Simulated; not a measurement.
# Ce (Fm-3m, 1 atom in the cell): phonon inputs changed, part 2 of 2

Wanted: the effect of changed and faulty phonon settings on Ce (Fm-3m, 1 atom in the cell).

DFT PBEsol, scalar-relativistic, plane waves, PAW.

So far, highest frequency on the path or at a solved wavevector (cm⁻¹): step 2 (phonons on a q mesh) 137.

### 4. Test: Fermi-Dirac smearing 0.25 eV

The change under test: Fermi-Dirac smearing 0.25 eV. Smearing changes how the states near the Fermi level or the gap screen a displacement. Against the base run the input also has a 2×2×2 q mesh.

input.yaml reads:

```yaml
crystal:
  lattice:
    - [0.0, 2.2893756458, 2.2893756458]
    - [2.2893756458, 0.0, 2.2893756458]
    - [2.2893756458, 2.2893756458, 0.0]
  atoms:
    - { symbol: Ce, position: [0.0, 0.0, 0.0] }
kpoints:
  mp_grid: { grid: [16, 16, 16] }
hamiltonian:
  xc: pbesol
scf:
  occupations: { method: fermi_dirac, width: 0.25 }
output:
  eigenvalues: true
phonons:
  method: dfpt
  qmesh: [2, 2, 2]
  temperatures: { t_max: 1000, t_step: 50 }
  qpath:
    path:
      - [[0.0, 0.0, 0.0], [0.5, 0.0, 0.5], [0.625, 0.25, 0.625]]
      - [[0.375, 0.375, 0.75], [0.0, 0.0, 0.0], [0.5, 0.5, 0.5], [0.5, 0.25, 0.75], [0.5, 0.0, 0.5]]
    npoints: 10
```

The run is started by

```
dft run input.yaml --threads 4 --pin off --max-ram 14336MiB --backend cpu --events-out ev --progress --plain --runs-dir out
```

Numbers of over 12 decimals in the logs are rounded to 6 here.

Output:

```text
[...]
Crystal: 1 atoms, lattice volume = 23.998 Å³
Basis set: ecut = 420 eV, 459 PW (Γ), exchange–correlation on 48×48×48 points (8 copies of the dense FFT grid, shifted against one another)
Bands: 16, of which v1, the nominal top of the filled ones, is band 6 counted from 1 (5 counted from 0)
Symmetry: 48 space group operations
k-points: 145 of 4096
[...]
SCF iter   1: F=—  HF=-6485.137626 eV  |F-HF|=—  |Δ(HF+E_count)|=         —  Δρ=1.78e-2  dr2=5.51e-2  ethr=1.77e-3  ⟨swp⟩=5.1  Hψ=12599  notcnv=0
[...]
SCF iter   7: F=-6485.130974 eV  HF=-6485.130974 eV  |F-HF|=1.00e-11  |Δ(HF+E_count)|=  2.36e-11  Δρ=2.57e-7  dr2=5.09e-12  ethr=1.00e-12  ⟨swp⟩=6.2  Hψ=12147  notcnv=0
SCF 1 converged in 7 iterations: F = -6485.130974 eV  dr2 = 5.09e-12
[...]
NSCF: frozen V_eff on 145 k-points
[...]
SCF converged after 7 iterations
Free energy (F): -6485.130974 eV
[...]
Internal energy: -6484.514643 eV  (E = F + TS)
E sigma→0 (E₀):  -6484.822809 eV
Entropy (-TS):   -0.616331 eV (-616.331 meV/atom)
Fermi energy:    18.090456 eV
[...]
--- Band table (eV; the first three rows and the last of 145) ---
  k-point 0: bands = [... 2 lower, 2.6630, 2.6630, 15.4982, 18.0078, 18.7548, 18.7548, 18.7548, 19.6716, ... 6 higher]
  k-point 1: bands = [... 2 lower, 2.6439, 2.6439, 15.7056, 17.9244, 18.7331, 18.7604, 18.7604, 19.4411, ... 6 higher]
  k-point 2: bands = [... 2 lower, 2.5902, 2.5902, 16.2056, 17.7859, 18.6712, 18.7775, 18.7775, 19.2342, ... 6 higher]
  k-point 144: bands = [... 2 lower, 0.1674, 1.1618, 16.7871, 18.2481, 18.2481, 18.4938, 19.1378, 19.1378, ... 6 higher]
[...]
ASR residual: 1.411e-3 → 0.000e0 eV/Å²; symmetrization residual: 8.489e-12 eV/Å²
  ASR residual per site (eV/Å²): 1.41e-3
  Γ frequencies (cm⁻¹): 0.00 0.00 0.00
--- Phonons (arbitrary-q DFPT): 3 irreducible q on the 2×2×2 mesh ---
[...]
interpolated dispersion: 62 rows × 3 modes
[...]
zero-point energy: 0.010561 eV/cell   skipped modes (ω ≤ 0): 126, of them read as no rigid motion or as one in doubt: 123 (2.442e-1 modes/cell left out, lowest -20.80 cm⁻¹)   left out of the sums: 8.15e-2 of the cell's modes: C_V's classical limit lies that fraction below 3 k_B per atom; for a crystal, a wire or a layer, F and S can be off by more, and a phonons.interpolated_qmesh denser along its periods is the remedy for the sampling
```

Elapsed: 33 s, on 4 threads of Arm Neoverse V2, shared host; peak memory 1.3 GiB.

This step gave:

- sum-rule residual before enforcement: 0.001411 eV/Å²
- lowest frequency on the path: -20.94 cm⁻¹
- highest frequency on the path or at a solved wavevector: 121.3 cm⁻¹
- lowest mode on the q mesh (acoustic modes at Γ apart): -9.7 cm⁻¹

Frequencies (cm⁻¹) solved at each irreducible wavevector; negative means imaginary. Frequencies by wavevector, by row:

```
q in reciprocal lattice units  star  mode 1  mode 2  mode 3
                        0 0 0     1       0       0       0
                     0 0 -0.5     4    -9.7    -9.7   121.3
                  0 -0.5 -0.5     3    40.6    40.6   117.4
```

With Fermi-Dirac smearing 0.25 eV the modes at the wavevectors that both meshes hold move by up to 49.7 cm⁻¹.

### 5. Test: response accuracy high

The change under test: response accuracy high. The key sets when the response loops end. Against the base run the input also has a 2×2×2 q mesh.

input.yaml, as its differences from that of step 4:

```diff
@@ -12,3 +12,3 @@
 scf:
-  occupations: { method: fermi_dirac, width: 0.25 }
+  occupations: { method: methfessel_paxton, width: 0.2 }
 output:
@@ -24 +24,2 @@
     npoints: 10
+  response_accuracy: high
```

Output:

```text
[...]
Crystal: 1 atoms, lattice volume = 23.998 Å³
Basis set: ecut = 420 eV, 459 PW (Γ), exchange–correlation on 48×48×48 points (8 copies of the dense FFT grid, shifted against one another)
Bands: 16, of which v1, the nominal top of the filled ones, is band 6 counted from 1 (5 counted from 0)
Symmetry: 48 space group operations
k-points: 145 of 4096
[...]
SCF iter   1: F=—  HF=-6488.867785 eV  |F-HF|=—  |Δ(HF+E_count)|=         —  Δρ=2.71e-1  dr2=1.14e1  ethr=3.10e-3  ⟨swp⟩=4.9  Hψ=12719  notcnv=0
[...]
SCF iter  13: F=-6484.845937 eV  HF=-6484.845937 eV  |F-HF|=3.64e-12  |Δ(HF+E_count)|=  2.18e-11  S|Δr|=    0.00e0  Δρ=1.99e-7  dr2=3.00e-12  ethr=1.00e-12  ⟨swp⟩=10.1  Hψ=12803  notcnv=0
SCF 1 converged in 13 iterations: F = -6484.845937 eV  dr2 = 3.00e-12
[...]
SCF converged after 13 iterations
[...]
Free energy (F): -6484.845937 eV
[...]
Internal energy: -6484.850439 eV  (E = F + TS)
E sigma→0 (E₀):  -6484.847063 eV
Entropy (-TS):   0.004502 eV (4.502 meV/atom)
Fermi energy:    18.123644 eV
[...]
--- Band table (eV; the first three rows and the last of 145) ---
  k-point 0: bands = [... 2 lower, 2.5462, 2.5462, 15.4808, 17.7871, 18.5073, 18.5073, 18.5073, 19.3955, ... 6 higher]
  k-point 1: bands = [... 2 lower, 2.5273, 2.5273, 15.6868, 17.7201, 18.4876, 18.5139, 18.5139, 19.2278, ... 6 higher]
  k-point 2: bands = [... 2 lower, 2.4741, 2.4741, 16.1837, 17.6106, 18.4310, 18.5341, 18.5341, 19.0237, ... 6 higher]
  k-point 144: bands = [... 2 lower, 0.0762, 1.0620, 16.7541, 18.0950, 18.0950, 18.2874, 18.8829, 18.8829, ... 6 higher]
[...]
ASR residual: 2.266e-5 → 0.000e0 eV/Å²; symmetrization residual: 1.940e-11 eV/Å²
  ASR residual per site (eV/Å²): 2.27e-5
  Γ frequencies (cm⁻¹): 0.00 0.00 0.00
--- Phonons (arbitrary-q DFPT): 3 irreducible q on the 2×2×2 mesh ---
[...]
interpolated dispersion: 62 rows × 3 modes
[...]
```

Elapsed: 35 s, on 4 threads; peak memory 1.3 GiB.

This step gave:

```
sum-rule residual before enforcement                    : 2.27e-5 eV/Å²
lowest frequency on the path                            : 0 cm⁻¹
highest frequency on the path or at a solved wavevector : 128.2 cm⁻¹
mean frequency                                          : 73.6 cm⁻¹
lowest mode on the q mesh (acoustic modes at Γ apart)   : 39.97 cm⁻¹
```

Frequencies (cm⁻¹) solved at each irreducible wavevector; negative means imaginary. Frequencies by wavevector, by row:

```
q in reciprocal lattice units  star  mode 1  mode 2  mode 3
                        0 0 0     1       0       0       0
                     0 0 -0.5     4      40      40   128.2
                  0 -0.5 -0.5     3    64.8    64.8   125.9
```

With response accuracy high the modes at the wavevectors that both meshes hold move by less than 0.1 cm⁻¹.

### 6. Summary of results

- highest frequency, base (4×4×4): 137 cm⁻¹
- highest frequency, Fermi-Dirac smearing 0.25 eV (2×2×2): 121 cm⁻¹
- highest frequency, response accuracy high (2×2×2): 128 cm⁻¹

In words: Of the tests that ran, the largest move (49.7 cm⁻¹) comes with Fermi-Dirac smearing 0.25 eV. With a path without a q mesh the run was refused at the start: a path without a q mesh. With Fermi-Dirac smearing 0.25 eV the modes at the wavevectors that both meshes hold move by up to 49.7 cm⁻¹. With response accuracy high the modes at the wavevectors that both meshes hold move by less than 0.1 cm⁻¹. With no gap, or one that is small against the smearing, the frequencies hang on the k mesh and the smearing, most of all near Kohn anomalies. The phonon runs are without spin polarisation, although Ce often carries a moment. The 4f shell is treated without a U, so valence and screening may be off. Spin-orbit coupling is left out, which can matter for the heavy elements here. These are harmonic frequencies at zero temperature: anharmonic shifts, linewidths and thermal expansion are left out.

[Logs are printed without paths, hosts, clocks, repeated set-up lines and the standing remarks that a program may print on its own settings, such as how far it seeks lower states.]

[Hosts, paths, dates, database ids (printed as entryN), source tags and the programs' standing remarks are cut or masked in the printed files.]
